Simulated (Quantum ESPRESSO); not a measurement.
Consider BN (P6_3/mmc).

```
N B
1.0
     2.49824    0.00000    0.00000
    -1.24912    2.16354    0.00000
     0.00000    0.00000    6.63570
N B
2 2
Direct
  0.66667 0.33333 0.25000
  0.33333 0.66667 0.75000
  0.66667 0.33333 0.75000
  0.33333 0.66667 0.25000
```

Absorber: atom 1, with 3 B at 1.44 Å (trigonal planar, site symmetry -6m2). Method: Quantum ESPRESSO XSpectra, LDA, full core hole (charged cell), 16-atom cell with 5.0 Å between holes, 5×5×4 k points, dipole transitions, Lorentzian half width 0.3 eV up to 4 eV, rising linearly to 2.5 eV at 25 eV (counted from xe0, 1.4 eV below the zero used here).

The database entry behind the starting cell differs from later determinations by our own check (about 0.3 % short, minor phase), so it need not match the best structure at ambient conditions.

Q: Where do the maxima of the N K edge fall?

Main maxima up to 24 eV above the zero (height): 0.5 eV (0.74), 1.7 eV (0.97), 2.8 eV (0.62), 6.8 eV (1.90) and 14.0 eV (1.14). A K edge sees empty p states; at this planar three-fold site the curve for the electric vector normal to the plane peaks at 1.7 eV, where it is mainly π* that absorbs: that direction carries over 70 % of the weight there. The total-energy difference plus the lowest empty eigenvalue puts the zero at 403.10 eV. One term is added: -7.76 eV, since the hole is spin-paired here and a spin-polarised one costs that much less in the free atom (computed apart). The photon energy is then 395.34 eV. The functional and the charged cell's background leave an error in such absolute values: in the free atom LDA prices this hole 3.5 eV below PBE (computed apart), and PBE is itself good to a few eV.

The N K spectrum (energy from the lowest empty level; intensity scaled to a mean of 1 over the first 20 eV; the points at xe0, where the cut of filled states can leave a spike, are interpolated; polarised curves are means over the symmetry-equivalent atoms):

```csv
E (eV),isotropic,ε ⊥ c,ε ∥ c
-2.0,0.04,0.02,0.08
-1.0,0.08,0.03,0.19
0.0,0.44,0.04,1.23
1.0,0.70,0.06,1.99
2.0,0.74,0.12,1.97
3.0,0.57,0.28,1.14
4.0,0.74,0.60,1.02
5.0,1.21,1.30,1.03
6.0,1.68,2.22,0.59
7.0,1.88,2.58,0.47
8.0,1.62,2.16,0.54
9.0,1.30,1.72,0.44
10.0,1.02,1.35,0.38
11.0,0.95,1.26,0.33
12.0,0.99,1.34,0.30
13.0,1.07,1.43,0.34
14.0,1.14,1.48,0.45
15.0,1.02,1.24,0.57
16.0,0.83,0.92,0.64
17.0,0.69,0.69,0.70
18.0,0.62,0.56,0.75
19.0,0.58,0.51,0.72
20.0,0.53,0.49,0.61
21.0,0.49,0.48,0.51
22.0,0.45,0.45,0.45
23.0,0.41,0.40,0.42
24.0,0.39,0.37,0.41
25.0,0.38,0.35,0.44
26.0,0.38,0.32,0.49
27.0,0.38,0.30,0.54
28.0,0.38,0.28,0.58
29.0,0.39,0.28,0.60
30.0,0.39,0.29,0.59
31.0,0.38,0.31,0.54
32.0,0.38,0.34,0.48
```

The holes are only 5.0 Å apart, so the shape is probably not converged with cell size; no larger cell was run here. Lifetime broadening is put in by hand, and intensities beyond about 20 eV depend on it and on the partial waves; weight that the partial waves miss at high energy is lost. The structure is a published determination, not relaxed.

Run times and hardware (LDA, BN, cutoff 46 Ry), on shared hosts:

| program | run | atoms | k-mesh | core hole | hardware | wall time |
| --- | --- | --- | --- | --- | --- | --- |
| Quantum ESPRESSO's pw.x | SCF | 4 | 12×12×4 | – | 8 MPI ranks of Intel Xeon Platinum 8488C (Sapphire Rapids) | 3.8 s |
| Quantum ESPRESSO's pw.x | SCF | 16 | 4×4×3 | FCH | 8 MPI ranks of Intel Xeon Platinum 8488C (Sapphire Rapids) | 8.6 s |
| Quantum ESPRESSO's xspectra.x | a stored spectrum broadened anew | 16 | 5×5×4 | FCH | 1 thread of Intel Xeon Platinum 8488C (Sapphire Rapids) | 3.1 s |

Each time is that of one step. Some steps read the files of earlier runs, which need not all be listed here.

[Banner, clock and machine lines of the logs are left out without a mark of their own.]

[Logs are printed without paths, hosts, clocks, repeated set-up lines and the standing remarks that a program may print on its own settings, such as how far it seeks lower states.]

[Hosts, paths, dates, database ids (printed as entryN), source tags and the programs' standing remarks are cut or masked in the printed files.]

[Lists of maxima count a maximum above −3 eV only where it reaches 4 % of the highest in the window and stands out from its surroundings by 2 % of it (1.5 % where it reaches 55 %); shoulders and weaker maxima are passed over, and of the rest the first, up to two pre-edge ones and the few strongest are named.]

[This study's Quantum ESPRESSO runs used version 7.5.]
